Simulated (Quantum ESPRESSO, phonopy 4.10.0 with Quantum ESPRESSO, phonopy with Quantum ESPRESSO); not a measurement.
# PrP (Fm-3m): two roads to the force constants, part 3 of 4

Aim: phonons of PrP (Fm-3m) by perturbation theory and by displaced supercells.

Quantum ESPRESSO 7.5; DFT PBEsol, scalar-relativistic, plane waves, PseudoDojo norm-conserving, 4f in core pseudopotentials.

So far, highest frequency (cm⁻¹): step 7 (dispersion) 290. The relaxed cell has a = 5.865 Å (conventional setting).

## Step 9: Zone-centre analysis

A rigid shift of the crystal must cost nothing, but grids and finite bases break this; the acoustic sum rule is imposed before the matrix is diagonalised again.

File dynmat.in:

```
 &input
    fildyn='x.dyn1',
    asr='simple',
    fileig='dynmat.eig',
 /
```

Launch:

```bash
$ dynmat.x -in dynmat.in > dynmat.out
```

What it wrote:

```text
[banner, memory and clock lines left out]
Program DYNMAT v.7.5

     Reading Dynamical Matrix from file x.dyn1
     ...Force constants read
     ...epsilon and Z* not read (not found on file)
     A direction for q was not specified:TO-LO splitting will be absent

     Polarizability (A^3 units)
     multiply by 1.000000 for Clausius-Mossotti correction
         0.000000    0.000000    0.000000
         0.000000    0.000000    0.000000
         0.000000    0.000000    0.000000

     IR activities are in (D/A)^2/amu units

# mode   [cm-1]    [THz]      IR
    1     -0.00   -0.0000    0.0000
    2     -0.00   -0.0000    0.0000
    3     -0.00   -0.0000    0.0000
    4    206.02    6.1765    0.0000
    5    206.02    6.1765    0.0000
    6    206.02    6.1765    0.0000
```

Run time: 0.47 s. Hardware: 1 thread of Arm Neoverse V1, shared host.

Numbers from this step:

* highest optical zone-centre mode (no LO-TO term): 206.0 cm⁻¹
* lowest optical zone-centre mode: 206.0 cm⁻¹

Unit eigenvectors of the mass-weighted matrix after the sum rule; no LO-TO term. Modes at Γ, with each element's share of the kinetic energy:

```tsv
mode	frequency (cm⁻¹)	symmetry	Pr %	P %
1	0.0	acoustic	82	18
2	0.0	acoustic	82	18
3	0.0	acoustic	82	18
4	206.0	T1u	18	82
5	206.0	T1u	18	82
6	206.0	T1u	18	82
```

Displacements in mode 5 (206.0 cm⁻¹), the largest set to 1:
```
Pr1  0.00  0.00 -0.22
P2   0.00  0.00  1.00
```

The rule moves no optical mode by more than 0.2 cm⁻¹.

## Step 10: Sum rules set otherwise: a sum rule for molecules or wires on a crystal

This rule also removes rotations, which suits molecules and not a crystal; it is tried to see the harm.

File dynmat.in:

```
 &input
    fildyn='x.dyn1',
    asr='zero-dim',
    fileig='dynmat.eig',
 /
```

Launch:

```bash
$ dynmat.x -in dynmat.in > dynmat.out
```

What it wrote:

```text
[banner, memory and clock lines left out]
Program DYNMAT v.7.5

     Reading Dynamical Matrix from file x.dyn1
     ...Force constants read
     ...epsilon and Z* not read (not found on file)
     Acoustic Sum Rule: || Z*(ASR) - Z*(orig)|| =    0.000000E+00
     Acoustic Sum Rule: ||dyn(ASR) - dyn(orig)||=    2.304816E-01
     A direction for q was not specified:TO-LO splitting will be absent

     Polarizability (A^3 units)
     multiply by 1.000000 for Clausius-Mossotti correction
         0.000000    0.000000    0.000000
         0.000000    0.000000    0.000000
         0.000000    0.000000    0.000000

     IR activities are in (D/A)^2/amu units

# mode   [cm-1]    [THz]      IR
    1     -0.00   -0.0000    0.0000
    2     -0.00   -0.0000    0.0000
    3     -0.00   -0.0000    0.0000
    4     -0.00   -0.0000    0.0000
    5      0.00    0.0000    0.0000
    6    205.91    6.1731    0.0000
```

It took 0.47 s on 1 thread.

The program raised no error, yet the settings are not those of a careful run.

The fault: a sum rule for molecules or wires on a crystal; 2 optical modes are projected out to zero frequency, as if they were rotations.

For a crystal the rule has to be 'simple' or 'crystal'.

Zone-centre frequencies as printed; negative means imaginary. Modes:

```tsv
mode	frequency (cm⁻¹)
1	0
2	0
3	0
4	0
5	0
6	205.9
```

## Step 11: Sum rules set otherwise (asr no)

Without the rule the raw error of the acoustic modes shows.

File dynmat.in:

```
 &input
    fildyn='x.dyn1',
    asr='no',
    fileig='dynmat.eig',
 /
```

Launch:

```bash
$ dynmat.x -in dynmat.in > dynmat.out
```

What it wrote:

```text
[banner, memory and clock lines left out]
Program DYNMAT v.7.5

     Reading Dynamical Matrix from file x.dyn1
     ...Force constants read
     ...epsilon and Z* not read (not found on file)
     A direction for q was not specified:TO-LO splitting will be absent

     Polarizability (A^3 units)
     multiply by 1.000000 for Clausius-Mossotti correction
         0.000000    0.000000    0.000000
         0.000000    0.000000    0.000000
         0.000000    0.000000    0.000000

     IR activities are in (D/A)^2/amu units

# mode   [cm-1]    [THz]      IR
    1     -5.21   -0.1561    0.0000
    2     -5.21   -0.1561    0.0000
    3     -5.21   -0.1561    0.0000
    4    205.85    6.1711    0.0000
    5    205.85    6.1711    0.0000
    6    205.85    6.1711    0.0000
```

Wall time 0.47 s (1 thread).

Read from the output:

| Item | Value |
| --- | --- |
| highest optical zone-centre mode (no LO-TO term) | 205.8 cm⁻¹ |
| lowest optical zone-centre mode | 205.8 cm⁻¹ |

Zone-centre frequencies as printed; negative means imaginary. Modes:

```tsv
mode	frequency (cm⁻¹)
1	-5.21
2	-5.21
3	-5.21
4	205.8
5	205.8
6	205.8
```

Against the first rule no mode moves by more than 5.3 cm⁻¹.

## Step 12: The dispersion under another sum rule (asr no)

The sum rule corrects the force constants themselves, so it can shift branches at any wavevector, low ones most.

File matdyn.in:

```
 &input
    asr='no',
    flfrc='x.fc',
    flfrq='x.freq',
    flvec='x.modes',
    q_in_band_form=.true.,
    q_in_cryst_coord=.true.,
 /
8
  0.0000000   0.0000000   0.0000000   8  ! GAMMA
 -0.0000000   0.5000000   0.5000000   8  ! X
 -0.0000000   0.6250000   0.3750000   1  ! U
 -0.3750000   0.3750000  -0.0000000   8  ! K
  0.0000000   0.0000000   0.0000000   8  ! GAMMA
 -0.0000000   0.5000000  -0.0000000   8  ! L
 -0.2500000   0.5000000   0.2500000   8  ! W
 -0.0000000   0.5000000   0.5000000   1  ! X
```

Launch:

```bash
$ matdyn.x -in matdyn.in > matdyn.out
```

What it wrote:

```text
[banner, memory and clock lines left out]
Program MATDYN v.7.5

 mass for atomic type   1 not given; uses mass from file x.fc
 mass for atomic type   2 not given; uses mass from file x.fc
     Message from routine matdyn:
     Z* not found in file x.fc, TO-LO splitting at q=0 will be absent!
     Message from routine matdyn:
     Z* not found in file x.fc, TO-LO splitting at q=0 will be absent!

Note: The following floating-point exceptions are signalling: IEEE_UNDERFLOW_FLAG
```

Wall time 0.48 s (1 thread).

This step gave:

```yaml
lowest_frequency_on_the_path: -5.207 cm⁻¹
```

Matdyn.x, sum rule no. The phonon branches at the labelled points (cm⁻¹):

```tsv
point	branch 1	branch 2	branch 3	branch 4	branch 5	branch 6
Γ	-5	-5	-5	206	206	206
halfway	84	84	120	225	225	235
X	97	97	128	216	216	251
halfway	99	108	128	218	224	253
U	103	127	128	222	241	255
jump to K	103	127	128	222	241	255
halfway	90	97	134	221	239	252
Γ	-5	-5	-5	206	206	206
halfway	81	81	124	222	222	249
L	108	108	170	241	241	290
halfway	108	116	152	231	245	271
W	120	122	122	224	248	248
halfway	107	109	128	220	229	253
X	97	97	128	216	216	251
```

The phonon branches as a text plot (rows in cm⁻¹):

```
    284 |                                      *******
    271 |                                             *
    259 |               ********             **        **    *
    247 |       ********  *   ***           *    ************ ***
    235 |     **         *      ***        * **** *****     **
    222 |    ******** ***************    ** *          **********
    210 |****        *           ***********
    198 |
    185 |
    173 |                                        ***
    161 |                                      **   **
    148 |                   ****             **       **
    136 |         *        *    *                       *
    124 |     **** ***********              *          **********
    112 |              **     ** **             **********  **
     99 |    *    ***************          * ***              ***
     87 |     ****              *  **       *
     75 |  ***                   **      **
     62 |                                  *
     50 |  **                      **    **
     38 | *                          *  *
     26 | *                          *  *
     13 |
      1 |*                            **
         Γ           X  U|K            Γ         L        W     X
```

At the labelled points the branches move by no more than 5.3 cm⁻¹.

## Step 13: Forces on displaced supercells

Forces on all atoms of a supercell with one atom moved give a row of the force constants; symmetry keeps the number of cells small.

phonopy's generate_displacements, with the cell and distance of the script printed below, gave the displaced supercells; each was written as a pw.x input.

File disp-001.in:

```
 &control
    calculation='scf',
    prefix='x',
    outdir='./tmp',
    pseudo_dir='./pseudo',
    tprnfor=.true.,
 /
 &system
    ibrav=0,
    nat=16,
    ntyp=2,
    ecutwfc=44.0,
    input_dft='pbesol',
    occupations='smearing',
    smearing='mv',
    degauss=0.02,
 /
 &electrons
    conv_thr=1.0d-10,
    mixing_beta=0.7,
    electron_maxstep=100,
 /
ATOMIC_SPECIES
 Pr    140.9077  Pr.upf
 P      30.9738  P.upf
CELL_PARAMETERS angstrom
    -5.865253735    0.000000000    5.865253735
     0.000000000    5.865253735    5.865253735
    -5.865253735    5.865253735    0.000000000
ATOMIC_POSITIONS crystal
 Pr     0.253616758   0.250000000   0.250000000
 Pr     0.750000000   0.250000000   0.250000000
 Pr     0.250000000   0.750000000   0.250000000
 Pr     0.750000000   0.750000000   0.250000000
 Pr     0.250000000   0.250000000   0.750000000
 Pr     0.750000000   0.250000000   0.750000000
 Pr     0.250000000   0.750000000   0.750000000
 Pr     0.750000000   0.750000000   0.750000000
 P      0.000000000   0.000000000   0.000000000
 P      0.500000000   0.000000000   0.000000000
 P      0.000000000   0.500000000   0.000000000
 P      0.500000000   0.500000000   0.000000000
 P      0.000000000   0.000000000   0.500000000
 P      0.500000000   0.000000000   0.500000000
 P      0.000000000   0.500000000   0.500000000
 P      0.500000000   0.500000000   0.500000000
K_POINTS automatic
 5 5 5 0 0 0
```

Launch:

```bash
$ OMP_NUM_THREADS=1 pw.x -in disp-001.in > disp-001.out
```

What it wrote:

```text
[banners, grids, parts of the stress and lines that vanish by symmetry left out]
[banner, memory and clock lines left out]
Program PWSCF v.7.5

[...]
Exchange-correlation= PBESOL
                           (   1   4  10   8   0   0   0)
[...]
kinetic-energy cutoff     =      44.0000  Ry
     charge density cutoff     =     176.0000  Ry
     scf convergence threshold =      1.0E-10
[...]
Exchange-correlation= PBESOL
                           (   1   4  10   8   0   0   0)
[...]
4 Sym. Ops. (no inversion) found ( 2 have fractional translation)
[...]
number of k points=    27  Marzari-Vanderbilt smearing, width (Ry)=  0.0200
[...]
c_bands:  1 eigenvalues not converged
     c_bands:  1 eigenvalues not converged
[...]
c_bands:  1 eigenvalues not converged
[...]
End of self-consistent calculation
[...]
the Fermi energy is     9.6246 ev
!    total energy              =    -700.94771522 Ry
[...]
convergence has been achieved in  18 iterations
[...]
atom    1 type  1   force =     0.00653692   -0.00000000   -0.00653692
     atom    2 type  1   force =    -0.00181058    0.00000000    0.00181058
     atom    3 type  1   force =     0.00002803    0.00121504    0.00059441
     atom    4 type  1   force =    -0.00059441   -0.00121504   -0.00002803
     atom    5 type  1   force =    -0.00059441    0.00121504   -0.00002803
     atom    6 type  1   force =     0.00002803   -0.00121504    0.00059441
     atom    7 type  1   force =     0.00062057   -0.00000000   -0.00062057
     atom    8 type  1   force =    -0.00093806   -0.00000000    0.00093806
     atom    9 type  2   force =    -0.00011541   -0.00000170    0.00011541
     atom   10 type  2   force =    -0.00015773    0.00000888    0.00015773
     atom   11 type  2   force =    -0.00111350   -0.00000000    0.00016046
     atom   12 type  2   force =    -0.00015354   -0.00000000    0.00130229
     atom   13 type  2   force =    -0.00016046   -0.00000000    0.00111350
     atom   14 type  2   force =    -0.00130229   -0.00000000    0.00015354
     atom   15 type  2   force =    -0.00015773   -0.00000888    0.00015773
     atom   16 type  2   force =    -0.00011541    0.00000170    0.00011541
     Total force =     0.010392     Total SCF correction =     0.000003

     XML data file, charge density, pseudopotentials, collected wavefunctions
```

The job ended after 26 min (1 thread).

## Step 14: Forces on displaced supercells

disp-002.in, as its differences from disp-001.in of step 13:

```diff
@@ -30,3 +30,3 @@
 ATOMIC_POSITIONS crystal
- Pr     0.253616758   0.250000000   0.250000000
+ Pr     0.250000000   0.250000000   0.250000000
  Pr     0.750000000   0.250000000   0.250000000
@@ -38,3 +38,3 @@
  Pr     0.750000000   0.750000000   0.750000000
- P      0.000000000   0.000000000   0.000000000
+ P      0.003616758   0.000000000   0.000000000
  P      0.500000000   0.000000000   0.000000000
```

Launch:

```bash
$ OMP_NUM_THREADS=1 pw.x -in disp-002.in > disp-002.out
```

What it wrote:

```text
[banners, grids, parts of the stress and lines that vanish by symmetry left out]
[banner, memory and clock lines left out]
Program PWSCF v.7.5

[...]
Exchange-correlation= PBESOL
                           (   1   4  10   8   0   0   0)
[...]
kinetic-energy cutoff     =      44.0000  Ry
     charge density cutoff     =     176.0000  Ry
     scf convergence threshold =      1.0E-10
[...]
Exchange-correlation= PBESOL
                           (   1   4  10   8   0   0   0)
[...]
4 Sym. Ops. (no inversion) found
[...]
number of k points=    27  Marzari-Vanderbilt smearing, width (Ry)=  0.0200
[...]
c_bands:  1 eigenvalues not converged
     c_bands:  1 eigenvalues not converged
[...]
c_bands:  1 eigenvalues not converged
[...]
End of self-consistent calculation
[...]
atom    3 type  1   force =    -0.00130067    0.00000000    0.00014859
     atom    4 type  1   force =    -0.00016507    0.00000000    0.00111316
     atom    5 type  1   force =    -0.00014859   -0.00000000    0.00130067
     atom    6 type  1   force =    -0.00111316    0.00000000    0.00016507
     atom    7 type  1   force =    -0.00015749    0.00000700    0.00015749
     atom    8 type  1   force =    -0.00011542   -0.00000103    0.00011542
     atom    9 type  2   force =     0.00528049   -0.00000000   -0.00528049
     atom   10 type  2   force =    -0.00071495   -0.00000000    0.00071495
     atom   11 type  2   force =     0.00010838    0.00040794    0.00030679
     atom   12 type  2   force =    -0.00030679   -0.00040794   -0.00010838
     atom   13 type  2   force =    -0.00030679    0.00040794   -0.00010838
     atom   14 type  2   force =     0.00010838   -0.00040794    0.00030679
     atom   15 type  2   force =     0.00010123   -0.00000000   -0.00010123
     atom   16 type  2   force =    -0.00099664    0.00000000    0.00099664
     Total force =     0.008124     Total SCF correction =     0.000003

     XML data file, charge density, pseudopotentials, collected wavefunctions


[key lines of the parts left out:]
!    total energy              =    -700.94776554 Ry
the Fermi energy is     9.6247 ev
convergence has been achieved in  19 iterations
```

Elapsed: 28 min, on 1 thread.

## Step 15: From forces to phonons

Forces over shifts give the constants, and symmetry fills in the rest; only wavevectors that fit the supercell are exact.

This step: DFT PBEsol, scalar-relativistic, plane waves, PseudoDojo norm-conserving, 4f in core pseudopotentials (phonopy 4.10.0 with Quantum ESPRESSO 7.5).

File phonons.py:

```python
import numpy as np
from ase.io import read
from phonopy import Phonopy
from phonopy.structure.atoms import PhonopyAtoms

cell = PhonopyAtoms(symbols=['Pr', 'P'],
                    cell=[[-2.93262687, 0.0, 2.93262687], [0.0, 2.93262687, 2.93262687], [-2.93262687, 2.93262687, 0.0]],
                    scaled_positions=[[0.5, 0.5, 0.5], [0.0, 0.0, 0.0]])
ph = Phonopy(cell, supercell_matrix=np.diag([2, 2, 2]), primitive_matrix=np.eye(3))
ph.generate_displacements(distance=0.03)
n = len(ph.supercells_with_displacements)
print('displaced supercells:', n, 'of', len(ph.supercell), 'atoms')
forces = np.array([read(f'disp-{i + 1:03d}.out', format='espresso-out').get_forces() for i in range(n)])
ph.forces = forces - forces.mean(axis=1, keepdims=True)
ph.produce_force_constants()
ph.symmetrize_force_constants()
ph.run_mesh([2, 2, 2], is_gamma_center=True)
m = ph.get_mesh_dict()
for q, w, f in zip(m['qpoints'], m['weights'], m['frequencies']):
    print('q', np.round(q, 4), 'weight', w, 'THz', np.round(f, 3))
ph.run_mesh([15, 15, 15], is_gamma_center=True)
ph.run_thermal_properties(temperatures=[100, 300, 600, 900], cutoff_frequency=0.05)
for t, F, S, C in zip(*ph.thermal_properties.thermal_properties):
    print(f'T {t:.0f} K  F {F:.3f} kJ/mol  S {S:.3f} J/K/mol  Cv {C:.3f} J/K/mol')
```

Launch:

```bash
$ python phonons.py
```

What it wrote:

```text
<dir> DeprecationWarning: get_mesh_dict() is deprecated. Use the mesh property to access the Mesh result object; its qpoints, weights, frequencies, eigenvectors, and group_velocities attributes replace the dict keys.
  m = ph.get_mesh_dict()
displaced supercells: 2 of 16 atoms
q [0. 0. 0.] weight 1 THz [0.    0.    0.    6.181 6.181 6.181]
q [-0.5  0.   0. ] weight 4 THz [3.256 3.256 5.092 7.227 7.227 8.697]
q [-0.5 -0.5  0. ] weight 3 THz [2.915 2.915 3.852 6.485 6.485 7.538]
T 100 K  F 5.681 kJ/mol  S 19.601 J/K/mol  Cv 30.014 J/K/mol
T 300 K  F -3.161 kJ/mol  S 63.768 J/K/mol  Cv 46.652 J/K/mol
T 600 K  F -27.826 kJ/mol  S 97.106 J/K/mol  Cv 49.037 J/K/mol
T 900 K  F -60.153 kJ/mol  S 117.095 J/K/mol  Cv 49.502 J/K/mol
```

Read from the output:

| Item | Value |
| --- | --- |
| mean frequency | 177 cm⁻¹ |
| logarithmic mean frequency | 163.2 cm⁻¹ |
| lowest frequency on the path | 0 cm⁻¹ |
| highest optical zone-centre mode (no LO-TO term) | 206.2 cm⁻¹ |
| lowest optical zone-centre mode | 206.2 cm⁻¹ |
| lowest mode on the q mesh (acoustic ones at the zone centre apart) | 97.24 cm⁻¹ |
| zero-point energy per atom | 32.91 meV |
| vibrational entropy at 300 K | 31.91 J/(mol atoms K) |

[end of part 3 of 4]

[Host names and launcher messages were left out of these logs when they were recorded.]

[Logs are printed without paths, hosts, clocks, repeated set-up lines and the standing remarks that a program may print on its own settings, such as how far it seeks lower states.]

[Hosts, paths, dates, database ids (printed as entryN), source tags and the programs' standing remarks are cut or masked in the printed files.]
